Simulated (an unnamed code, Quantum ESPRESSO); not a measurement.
# Lattice dynamics of BeSe (F-43m) in two programs, part 3 of 4

Wanted: phonon bands, density of states and zone-centre response of BeSe (F-43m).

Quantum ESPRESSO 7.5; DFT LDA, scalar-relativistic, plane waves, GBRV ultrasoft pseudopotentials.

So far, highest frequency (cm⁻¹): step 7 (dispersion) 622. The relaxed cell has a = 5.085 Å (conventional setting).

The database entry behind the starting cell differs from later determinations by our own check (about 1.3 % short), so it need not match the best structure at ambient conditions.

## 9. Modes with the sum rule

A rigid shift of the crystal must cost nothing, but grids and finite bases break this; the acoustic sum rule is imposed before the matrix is diagonalised again. With Born charges the intensities follow, and the static dielectric tensor.

Contents of dynmat.in:

```
&INPUT
  fildyn = 'x.dyn1'
  asr    = 'simple'
  fileig = 'dynmat.eig'
  lperm  = .true.
/
```

Launch:

```console
$ dynmat.x -in dynmat.in > dynmat.out
```

Numbers of over 12 decimals in the logs are rounded to 6 here.

Log:

```text
[banner, memory and clock lines left out]
Program DYNMAT v.7.5

     Reading Dynamical Matrix from file x.dyn1
     ...Force constants read
     ...epsilon and Z* read
     A direction for q was not specified:TO-LO splitting will be absent

     Polarizability (A^3 units)
     multiply by 0.366014 for Clausius-Mossotti correction
        13.589381   -0.000000   -0.000000
        -0.000000   13.589381   -0.000000
        -0.000000    0.000000   13.589381

     IR activities are in (D/A)^2/amu units

# mode   [cm-1]    [THz]      IR
    1     -0.00   -0.0000    0.0000
    2     -0.00   -0.0000    0.0000
    3     -0.00   -0.0000    0.0000
    4    523.01   15.6795    6.3565
    5    523.01   15.6795    6.3565
    6    523.01   15.6795    6.3565

Electronic dielectric permittivity tensor (relative, adimensional)
         6.196419   -0.000000   -0.000000
        -0.000000    6.196419   -0.000000
        -0.000000    0.000000    6.196419

 ... with zone-center polar mode contributions
         7.704562    0.000000    0.000000
         0.000000    7.704562    0.000000
         0.000000    0.000000    7.704562
```

Read from the output:

| Item | Value |
| --- | --- |
| highest optical zone-centre mode (no LO-TO term) | 523.0 cm⁻¹ |
| lowest optical zone-centre mode | 523.0 cm⁻¹ |
| mean static dielectric constant | 7.705 |

Unit eigenvectors of the mass-weighted matrix after the sum rule; no LO-TO term. The modes at Γ (shares of kinetic energy by element, %):

```
mode  frequency (cm⁻¹)  symmetry  Be %  Se %
   1               0.0  acoustic    10    90
   2               0.0  acoustic    10    90
   3               0.0  acoustic    10    90
   4             523.0        T2    90    10
   5             523.0        T2    90    10
   6             523.0        T2    90    10
```

Displacements in mode 5 (523.0 cm⁻¹), the largest set to 1:
```
Be1  0.00  0.00  1.00
Se2  0.00  0.00 -0.11
```

Degenerate modes summed, no LO-TO term. Infrared lines, with heights relative to the strongest:

```
position (cm⁻¹)  lines merged  label  IR intensity, relative
            523             3     T2                     100
```

Static dielectric tensor (ions relaxed, fixed cell):

```
7.70 0.00 0.00
0.00 7.70 0.00
0.00 0.00 7.70
```

The rule moves no optical mode by more than 0.2 cm⁻¹.

## 10. Sum rules set otherwise (asr no)

Without the rule the raw error of the acoustic modes shows.

Contents of dynmat.in:

```
&INPUT
  fildyn = 'x.dyn1'
  asr    = 'no'
  fileig = 'dynmat.eig'
  lperm  = .true.
/
```

Launch:

```console
$ dynmat.x -in dynmat.in > dynmat.out
```

Log:

```text
[banner, memory and clock lines left out]
Program DYNMAT v.7.5

     Reading Dynamical Matrix from file x.dyn1
     ...Force constants read
     ...epsilon and Z* read
     A direction for q was not specified:TO-LO splitting will be absent

     Polarizability (A^3 units)
     multiply by 0.366014 for Clausius-Mossotti correction
        13.589381   -0.000000   -0.000000
        -0.000000   13.589381   -0.000000
        -0.000000    0.000000   13.589381

     IR activities are in (D/A)^2/amu units

# mode   [cm-1]    [THz]      IR
    1     -6.97   -0.2090    0.0000
    2     -6.97   -0.2090    0.0000
    3     -6.97   -0.2090    0.0000
    4    522.89   15.6758    6.3479
    5    522.89   15.6758    6.3479
    6    522.89   15.6758    6.3479

Electronic dielectric permittivity tensor (relative, adimensional)
         6.196419   -0.000000   -0.000000
        -0.000000    6.196419   -0.000000
        -0.000000    0.000000    6.196419

 ... with zone-center polar mode contributions
         7.703217    0.000000    0.000000
         0.000000    7.703217    0.000000
         0.000000    0.000000    7.703217
```

Numbers from this step:

| Item | Value |
| --- | --- |
| highest optical zone-centre mode (no LO-TO term) | 522.9 cm⁻¹ |
| lowest optical zone-centre mode | 522.9 cm⁻¹ |
| mean static dielectric constant | 7.703 |

Zone-centre frequencies as printed; negative means imaginary. Modes:

```
mode  frequency (cm⁻¹)
   1             -6.97
   2             -6.97
   3             -6.97
   4             522.9
   5             522.9
   6             522.9
```

Against the first rule no mode moves by more than 7.0 cm⁻¹.

## 11. Sum rules set otherwise: a sum rule for molecules or wires on a crystal

This rule also removes rotations, which suits wires and not a crystal; it is tried to see the harm.

Contents of dynmat.in:

```
&INPUT
  fildyn = 'x.dyn1'
  asr    = 'one-dim'
  fileig = 'dynmat.eig'
  lperm  = .true.
/
```

Launch:

```console
$ dynmat.x -in dynmat.in > dynmat.out
```

Log:

```text
[banner, memory and clock lines left out]
Program DYNMAT v.7.5

     Reading Dynamical Matrix from file x.dyn1
     ...Force constants read
     ...epsilon and Z* read
asr rotation axis in 1D system=    3
     Acoustic Sum Rule: || Z*(ASR) - Z*(orig)|| =    2.111248E+00
     Acoustic Sum Rule: ||dyn(ASR) - dyn(orig)||=    3.347827E-01
     A direction for q was not specified:TO-LO splitting will be absent

     Polarizability (A^3 units)
     multiply by 0.366014 for Clausius-Mossotti correction
        13.589381   -0.000000   -0.000000
        -0.000000   13.589381   -0.000000
        -0.000000    0.000000   13.589381

     IR activities are in (D/A)^2/amu units

# mode   [cm-1]    [THz]      IR
    1     -0.00   -0.0000    0.0000
    2     -0.00   -0.0000    0.0000
    3      0.00    0.0000    0.0000
    4      0.00    0.0000    0.0000
    5    522.89   15.6757    6.3565
    6    522.89   15.6757    6.3565

Electronic dielectric permittivity tensor (relative, adimensional)
         6.196419   -0.000000   -0.000000
        -0.000000    6.196419   -0.000000
        -0.000000    0.000000    6.196419

 ... with zone-center polar mode contributions
         6.950855   -0.754436    0.000000
        -0.754436    6.950855    0.000000
         0.000000    0.000000    7.705291
```

The run ended normally, but on settings that are not sound.

The fault: a sum rule for molecules or wires on a crystal; 1 optical mode is projected out to zero frequency, as if it were a rotation, and the static dielectric tensor is spoilt.

For a crystal the rule has to be 'simple' or 'crystal'.

Zone-centre frequencies as printed; negative means imaginary. Modes:

```
mode  frequency (cm⁻¹)
   1                 0
   2                 0
   3                 0
   4                 0
   5             522.9
   6             522.9
```

## 12. Modes along a direction of q (1 0 0)

A longitudinal polar mode sets up a macroscopic field that stiffens it; the term hangs on the direction from which q goes to zero.

Contents of dynmat.in:

```
&INPUT
  fildyn = 'x.dyn1'
  asr    = 'simple'
  fileig = 'dynmat.eig'
  q(1)   = 1.0
  q(2)   = 0.0
  q(3)   = 0.0
/
```

Launch:

```console
$ dynmat.x -in dynmat.in > dynmat.out
```

Log:

```text
[banner, memory and clock lines left out]
Program DYNMAT v.7.5

     Reading Dynamical Matrix from file x.dyn1
     ...Force constants read
     ...epsilon and Z* read

     Polarizability (A^3 units)
     multiply by 0.366014 for Clausius-Mossotti correction
        13.589381   -0.000000   -0.000000
        -0.000000   13.589381   -0.000000
        -0.000000    0.000000   13.589381

     IR activities are in (D/A)^2/amu units

# mode   [cm-1]    [THz]      IR
    1     -0.00   -0.0000    0.0000
    2     -0.00   -0.0000    0.0000
    3      0.00    0.0000    0.0000
    4    523.01   15.6795    6.3565
    5    523.01   15.6795    6.3565
    6    583.20   17.4838    6.3565
```

This step gave:

```
highest mode moved by the LO-TO term : 583.2 cm⁻¹
```

Zone-centre frequencies as printed; negative means imaginary. Modes:

```
mode  frequency (cm⁻¹)
   1                 0
   2                 0
   3                 0
   4               523
   5               523
   6             583.2
```

The field moves one mode, from 523 to 583 cm⁻¹; the others stay.

## 13. The dispersion under another sum rule (asr crystal)

The sum rule corrects the force constants themselves, so it can shift branches at any wavevector, low ones most.

Contents of matdyn.in:

```
&INPUT
  asr              = 'crystal'
  flfrc            = 'x.fc'
  flfrq            = 'x.freq'
  flvec            = 'x.modes'
  q_in_band_form   = .true.
  q_in_cryst_coord = .true.
/
8
  0.0000000   0.0000000   0.0000000   8  ! GAMMA
 -0.0000000   0.5000000   0.5000000   8  ! X
 -0.0000000   0.6250000   0.3750000   1  ! U
 -0.3750000   0.3750000   0.0000000   8  ! K
  0.0000000   0.0000000   0.0000000   8  ! GAMMA
 -0.0000000   0.5000000   0.0000000   8  ! L
 -0.2500000   0.5000000   0.2500000   8  ! W
 -0.0000000   0.5000000   0.5000000   1  ! X
```

Launch:

```console
$ matdyn.x -in matdyn.in > matdyn.out
```

Log:

```text
[banner, memory and clock lines left out]
Program MATDYN v.7.5

 mass for atomic type   1 not given; uses mass from file x.fc
 mass for atomic type   2 not given; uses mass from file x.fc
 Norm of the difference between old and new effective charges:    1.2295e-16

 Norm of the difference between old and new force-constants:   4.07944e-05
```

At the labelled points the branches move by no more than 0.3 cm⁻¹.

[end of part 3 of 4]

[Host names and launcher messages were left out of these logs when they were recorded.]

[Logs are printed without paths, hosts, clocks, repeated set-up lines and the standing remarks that a program may print on its own settings, such as how far it seeks lower states.]

[Hosts, paths, dates, database ids (printed as entryN), source tags and the programs' standing remarks are cut or masked in the printed files.]
